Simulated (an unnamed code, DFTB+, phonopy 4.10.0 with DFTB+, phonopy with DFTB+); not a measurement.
# AlAs (P6_3mc): cheap methods against DFT phonons, part 4 of 4

Wanted: phonons of AlAs (P6_3mc) from tight binding beside DFT.

unnamed code; DFT LDA, scalar-relativistic, plane waves, PAW (first level; the others are named where they enter).

So far, highest frequency (cm⁻¹): step 5 (linear response in the unnamed code, LDA) 380; step 8 (from forces to phonons, DFTB+ GFN1-xTB) 354; step 12 (from forces to phonons, DFTB+ GFN1-xTB (own cell)) 367.

### Step 14. Relaxing the cell, DFTB+ GFN2-xTB

A level has its own equilibrium cell, which is sought here; levels that aren't relaxed below take the first one's cell. Extended tight binding keeps a minimal basis and fitted matrix elements, to save cost against DFT; its parameters were fitted to molecules.

This step: GFN2-xTB tight binding, periodic (DFTB+ 25.1).

Input file relax.py:

```python
import os
import numpy as np
from ase.io import read, write
from ase.units import Rydberg
from ase.calculators.dftb import Dftb
from ase.constraints import FixSymmetry
from ase.optimize import BFGS
from ase.filters import FrechetCellFilter

def calculator(label):
    return Dftb(label=label, directory=label, kpts={'size': (9, 9, 4), 'gamma': True}, Hamiltonian_='xTB', Hamiltonian_Method='GFN2-xTB', Hamiltonian_SCCTolerance=1e-8, Hamiltonian_MaxSCCIterations=200, Hamiltonian_Filling='Fermi { Temperature [K] = 300 }', Hamiltonian_Mixer='Broyden { MixingParameter = 0.1 }')

atoms = read('POSCAR')
atoms.set_constraint(FixSymmetry(atoms))
atoms.calc = calculator('relax')
opt = BFGS(FrechetCellFilter(atoms), trajectory='relax.traj')
if not opt.run(fmax=0.002, steps=60):
    raise RuntimeError('relaxation not converged')
print('cell', atoms.cell.cellpar().round(4), 'volume per atom', round(atoms.get_volume() / len(atoms), 4))
atoms.set_constraint()
if not os.environ.get('OMPI_COMM_WORLD_RANK', '0').strip('0'):
    write('POSCAR_relaxed', atoms, format='vasp', direct=True, parallel=False)
```

Input file POSCAR:

```
Al As
 1.0000000000000000
     3.9710127118963419    0.0000000028645082    0.0000000000000000
    -1.9855063584289077    3.4389978858209140    0.0000000000000000
     0.0000000000000000    0.0000000000000000    6.5285797550000000
 Al  As 
   2   2
Direct
  0.3333333333333334  0.6666666666666666  0.0007861117000000
  0.6666666666666669  0.3333333333333333  0.5007861117000001
  0.3333333333333334  0.6666666666666666  0.3752138883000001
  0.6666666666666669  0.3333333333333333  0.8752138883000000
```

Command:

```sh
> OMP_NUM_THREADS=2 python relax.py
```

The program printed:

```text
[clock times left out]
Step          Energy          fmax
BFGS:    0     -188.598384        0.770844
BFGS:    1     -188.619859        0.677596
BFGS:    2     -188.697298        0.082072
[...]
BFGS:   11     -188.698383        0.003634
BFGS:   12     -188.698368        0.000507
cell [  4.0856   4.0856   6.5966  90.      90.     120.    ] volume per atom 23.8402
```

Relaxation path:

| step | energy less that of the first step (eV) | largest force (eV/Å) | volume (Å³) |
| --- | --- | --- | --- |
| 1 | 0.0000 | 0.0495 | 89.16 |
| 2 | -0.0215 | 0.0329 | 89.84 |
| 3 | -0.0989 | 0.0463 | 94.89 |
| 4 | -0.0998 | 0.0464 | 95.33 |
| 5 | -0.1001 | 0.0416 | 95.47 |
| 6 | -0.1005 | 0.0161 | 95.76 |
| 7 | -0.1005 | 0.0102 | 95.76 |
| 8 | -0.1002 | 0.0252 | 95.53 |
| 9 | -0.1001 | 0.0229 | 95.38 |
| 10 | -0.1001 | 0.0156 | 95.31 |
| 11 | -0.1000 | 0.0058 | 95.30 |
| 12 | -0.1000 | 0.0015 | 95.34 |
| 13 | -0.1000 | 0.0018 | 95.36 |

| conventional cell, symmetrised | before | after | change |
| --- | --- | --- | --- |
| a (Å) | 3.971 | 4.086 | +2.9 % |
| b (Å) | 3.971 | 4.086 | +2.9 % |
| c (Å) | 6.529 | 6.597 | +1.0 % |
| volume (Å³/atom) | 22.29 | 23.84 | +7.0 % |

The relaxed structure:

```xyz
4
Lattice="4.0856 0.0000 0.0000 -2.0428 3.5382 0.0000 0.0000 0.0000 6.5966" Properties=species:S:1:pos:R:3 pbc="T T T"
Al    0.0000    2.3588   -0.0037
Al    2.0428    1.1794    3.2946
As    0.0000    2.3588    2.4841
As    2.0428    1.1794    5.7824
```

Worked out from the results:

```
volume per atom : 23.84 Å³
```

Its volume is 7.0 % above that of the first level.

### Step 15. Forces on displaced supercells, DFTB+ GFN2-xTB (own cell)

Input file forces.py:

```python
import os
import numpy as np
from ase.io import read, write
from ase.units import Rydberg
from ase.calculators.dftb import Dftb
from glob import glob

def calculator(label):
    return Dftb(label=label, directory=label, kpts={'size': (3, 3, 2), 'gamma': True}, Hamiltonian_='xTB', Hamiltonian_Method='GFN2-xTB', Hamiltonian_SCCTolerance=1e-8, Hamiltonian_MaxSCCIterations=200, Hamiltonian_Filling='Fermi { Temperature [K] = 300 }', Hamiltonian_Mixer='Broyden { MixingParameter = 0.1 }')

forces = []
for name in sorted(glob('POSCAR-*')):
    atoms = read(name, format='vasp')
    atoms.calc = calculator(name.replace('POSCAR', 'disp'))
    forces.append(atoms.get_forces())
    print(name, 'energy', round(atoms.get_potential_energy(), 6), 'eV  largest force', round(float(abs(forces[-1]).max()), 5), 'eV/A', flush=True)
np.save('forces.npy', np.array(forces))
```

Input file POSCAR:

```
Al As
 1.0000000000000000
     4.0856186012850584    0.0000000000000000    0.0000000000000000
    -2.0428093006425292    3.5382494988871058    0.0000000000000000
     0.0000000000000000    0.0000000000000000    6.5966481000000003
 Al  As 
   2   2
Direct
  0.3333333333333333  0.6666666666666666 -0.0005650000000000
  0.6666666666666666  0.3333333333333333  0.4994350000000000
  0.3333333333333333  0.6666666666666666  0.3765649999999999
  0.6666666666666666  0.3333333333333333  0.8765650000000000
```

Input file displace.py:

```python
import phonopy
from phonopy.interface.calculator import read_crystal_structure, write_supercells_with_displacements
cell, info = read_crystal_structure('POSCAR', interface_mode='vasp')
ph = phonopy.Phonopy(cell, supercell_matrix=[3, 3, 2], primitive_matrix='P')
ph.generate_displacements(distance=0.03)
write_supercells_with_displacements('vasp', ph.supercell, ph.supercells_with_displacements)
ph.save('phonopy_disp.yaml')
print(len(ph.supercells_with_displacements), 'displaced supercells of', len(ph.supercell), 'atoms')
```

Command:

```sh
> python displace.py
> OMP_NUM_THREADS=2 python forces.py
```

The program printed:

```text
POSCAR-001 energy -3396.750372 eV  largest force 0.12229 eV/A
POSCAR-002 energy -3396.750431 eV  largest force 0.11611 eV/A
POSCAR-003 energy -3396.749324 eV  largest force 0.1684 eV/A
POSCAR-004 energy -3396.749261 eV  largest force 0.1743 eV/A
```

The largest force components lie between 0.12 and 0.17 eV/Å.

### Step 16. From forces to phonons, DFTB+ GFN2-xTB (own cell)

Input file phonons.py:

```python
import numpy as np
import phonopy

ph = phonopy.load('phonopy_disp.yaml', produce_fc=False, is_nac=False)
f = np.load('forces.npy')
ph.forces = f - f.mean(axis=1, keepdims=True)
ph.produce_force_constants()
ph.symmetrize_force_constants()
ph.run_mesh([3, 3, 2], is_gamma_center=True)
m = ph.get_mesh_dict()
for q, w, x in zip(m['qpoints'], m['weights'], m['frequencies']):
    print('q', np.round(q, 4), 'weight', w, 'THz', np.round(x, 3))
ph.run_mesh([15, 15, 15], is_gamma_center=True)
ph.run_thermal_properties(temperatures=[100, 300], cutoff_frequency=0.05)
for t, F, S, C in zip(*ph.thermal_properties.thermal_properties):
    print(f'T {t:.0f} K  F {F:.3f} kJ/mol  S {S:.3f} J/K/mol  Cv {C:.3f} J/K/mol')
```

Command:

```sh
> python phonons.py
```

The program printed:

```text
<dir> DeprecationWarning: get_mesh_dict() is deprecated. Use the mesh property to access the Mesh result object; its qpoints, weights, frequencies, eigenvectors, and group_velocities attributes replace the dict keys.
  m = ph.get_mesh_dict()
q [0. 0. 0.] weight 1 THz [-0.    -0.     0.     1.693  1.693  5.263  7.422  7.422  7.568  7.568
  7.751  8.998]
q [0.3333 0.     0.    ] weight 6 THz [1.647 2.023 2.187 2.462 4.28  5.324 7.408 7.495 7.63  7.858 8.308 9.322]
q [0.3333 0.3333 0.    ] weight 2 THz [2.453 2.453 2.461 2.463 4.991 4.991 7.588 7.588 7.66  7.816 8.248 8.248]
q [ 0.   0.  -0.5] weight 1 THz [-0.515 -0.515  1.442  1.442  1.442  1.442  5.375  5.375  7.476  7.476
  7.476  7.476]
q [ 0.3333  0.     -0.5   ] weight 6 THz [2.026 2.026 2.153 2.153 4.99  4.99  7.414 7.414 7.57  7.57  9.124 9.124]
q [ 0.3333  0.3333 -0.5   ] weight 2 THz [1.927 1.927 2.607 2.607 5.427 5.427 7.517 7.517 7.706 7.706 8.468 8.468]
T 100 K  F 11.000 kJ/mol  S 48.397 J/K/mol  Cv 58.583 J/K/mol
T 300 K  F -8.296 kJ/mol  S 134.970 J/K/mol  Cv 92.398 J/K/mol
```

Worked out from the results:

* share of modes beyond 3i cm⁻¹ on the dense interpolated mesh: 9.00e-4
* lowest frequency on the path: -25.18 cm⁻¹
* highest optical zone-centre mode (no LO-TO term): 300.1 cm⁻¹
* lowest optical zone-centre mode: 56.49 cm⁻¹
* lowest mode on the q mesh (acoustic ones at the zone centre apart): -17.19 cm⁻¹

No LO-TO term; unit eigenvectors of the mass-weighted matrix. The modes at Γ (shares of kinetic energy by element, %):

| mode | frequency (cm⁻¹) | Al % | As % |
| --- | --- | --- | --- |
| 1 | 0.0 | 26 | 74 |
| 2 | 0.0 | 26 | 74 |
| 3 | 0.0 | 26 | 74 |
| 4 | 56.5 | 31 | 69 |
| 5 | 56.5 | 31 | 69 |
| 6 | 175.6 | 15 | 85 |
| 7 | 247.6 | 69 | 31 |
| 8 | 247.6 | 69 | 31 |
| 9 | 252.4 | 74 | 26 |
| 10 | 252.4 | 74 | 26 |
| 11 | 258.6 | 74 | 26 |
| 12 | 300.1 | 85 | 15 |

Frequencies (cm⁻¹) at each irreducible wavevector; negative means imaginary. Frequencies by wavevector:

| q (fractions) | star | mode 1 | mode 2 | mode 3 | mode 4 | mode 10 | mode 11 | mode 12 |
| --- | --- | --- | --- | --- | --- | --- | --- | --- |
| 0 0 0 | 1 | 0 | 0 | 0 | 56.49 | 252.4 | 258.6 | 300.1 |
| 0.3333 0 0 | 6 | 54.93 | 67.48 | 72.97 | 82.11 | 262.1 | 277.1 | 310.9 |
| 0.3333 0.3333 0 | 2 | 81.81 | 81.81 | 82.09 | 82.17 | 260.7 | 275.1 | 275.1 |
| 0 0 -0.5 | 1 | -17.19 | -17.19 | 48.09 | 48.09 | 249.4 | 249.4 | 249.4 |
| 0.3333 0 -0.5 | 6 | 67.57 | 67.57 | 71.83 | 71.83 | 252.5 | 304.3 | 304.3 |
| 0.3333 0.3333 -0.5 | 2 | 64.27 | 64.27 | 86.97 | 86.97 | 257 | 282.5 | 282.5 |

The thermal lines of the log leave the imaginary modes out and are not taken as results.

The top of the spectrum, reached at another wavevector, goes from 380 cm⁻¹ in the first level to 311 cm⁻¹, in a cell 7.0 % larger, which alone would push it that way. An imaginary mode of 17i cm⁻¹ appears.

### Step 17. Side by side: unnamed-code LDA and DFTB+ GFN2-xTB (own cell)

Modes are paired by rank here, not by symmetry.

Worked out from the results:

```
root-mean-square difference : 73.72 cm⁻¹
largest difference          : 171.7 cm⁻¹
```

The 12 of 69 modes that differ most. Frequencies side by side:

| q (reciprocal lattice) | mode | unnamed-code LDA (cm⁻¹) | DFTB+ GFN2-xTB (own cell) (cm⁻¹) |
| --- | --- | --- | --- |
| 0 0 0 | 7 | 346.4 | 247.6 |
| 0 0 0 | 8 | 346.4 | 247.6 |
| 0 0 0 | 9 | 354 | 252.4 |
| 0 0 0 | 10 | 357.3 | 252.4 |
| 0 0 -0.5 | 5 | 147.4 | 48.09 |
| 0 0 -0.5 | 6 | 147.4 | 48.09 |
| 0 0 -0.5 | 7 | 350.9 | 179.3 |
| 0 0 -0.5 | 8 | 350.9 | 179.3 |
| 0 0 -0.5 | 9 | 350.9 | 249.4 |
| 0 0 -0.5 | 10 | 350.9 | 249.4 |
| 0 0 -0.5 | 11 | 380.4 | 249.4 |
| 0 0 -0.5 | 12 | 380.4 | 249.4 |

Differences on the mesh leave out the acoustic modes at Γ and count each listed wavevector once.

The largest difference on the solved modes is 171.7 cm⁻¹, 45 % of the first level's highest frequency, between 351 and 179 cm⁻¹ as paired by rank.

### Step 18. All levels side by side

Results are set side by side.

The reference's highest value is that of its solved modes. Ladder, by row:

| level | volume (Å³/atom) | highest (cm⁻¹) | mean of the real modes (cm⁻¹) | deepest imaginary point, path included (cm⁻¹; 0: none) | zero-point energy (eV/cell) | CPU time (s) |
| --- | --- | --- | --- | --- | --- | --- |
| unnamed-code LDA | 22.29 | 380.4 | 235.5 | 0 | 0.1752 | 406.7 |
| DFTB+ GFN1-xTB | 22.29 | 353.6 | 209 | -7.6 | 0.1554 | – |
| DFTB+ GFN1-xTB (own cell) | 21.71 | 367 | 217.5 | -8.5 | 0.1618 | – |
| DFTB+ GFN2-xTB (own cell) | 23.84 | 311.1 | 180.9 | -25.2 | – | – |

The highest mode spans 311.1 to 380.4 cm⁻¹ over the rows.

### Step 19. Results

* space group after relaxation: P6_3mc
* volume per atom: 22.3 Å³
* gap on the k-mesh: 1.68 eV
* highest optical zone-centre mode (no LO-TO term) (first level): 363.6 cm⁻¹
* lowest mode on the q mesh (acoustic ones at the zone centre apart) (first level): 57.5 cm⁻¹
* zero-point energy per atom (first level): 43.8 meV
* heat capacity at 300 K (first level): 22.0 J/(mol atoms K)
* highest frequency, unnamed-code LDA: 380.4 cm⁻¹
* highest frequency, DFTB+ GFN1-xTB: 353.6 cm⁻¹
* highest frequency, DFTB+ GFN1-xTB (own cell): 367 cm⁻¹
* highest frequency, DFTB+ GFN2-xTB (own cell): 311.1 cm⁻¹

In words: In the first level's cell, DFTB+ GFN1-xTB misses unnamed-code LDA by 7.3 % of its highest frequency (root mean square). Each in its own relaxed cell, DFTB+ GFN1-xTB misses unnamed-code LDA by 5.0 %, and DFTB+ GFN2-xTB, the farthest, misses it by 19 % of its highest frequency (root mean square). With unnamed-code LDA, AlAs is stable on the wavevectors solved, and its spectrum reaches 380 cm⁻¹. The unnamed code's log warns that its response is not converged in the k mesh. Imaginary modes count as negative numbers here; near zero a small change of the force constants moves a frequency far, so these shares overstate differences in soft modes and another measure could rank the levels otherwise. Where modes are paired by rank, a crossing of modes can hide larger changes than these shares show. On stability, DFTB+ GFN2-xTB (own cell) disagrees with the reference. No LO-TO term was added to the displaced-cell results, so polar modes near Γ lack their splitting. Fitted and semiempirical models are trusted only near the systems that they were fitted to. These are harmonic frequencies at zero temperature: anharmonic shifts and linewidths and thermal expansion are left out. The unnamed code's log warns that force constants on this k mesh are to be taken as unconverged. The structure comes from a database and need not be the phase that is stable at ambient conditions.

[Host names and launcher messages were left out of these logs when they were recorded.]

[Logs are printed without paths, hosts, clocks, repeated set-up lines and the standing remarks that a program may print on its own settings, such as how far it seeks lower states.]

[Hosts, paths, dates, database ids (printed as entryN), source tags and the programs' standing remarks are cut or masked in the printed files.]
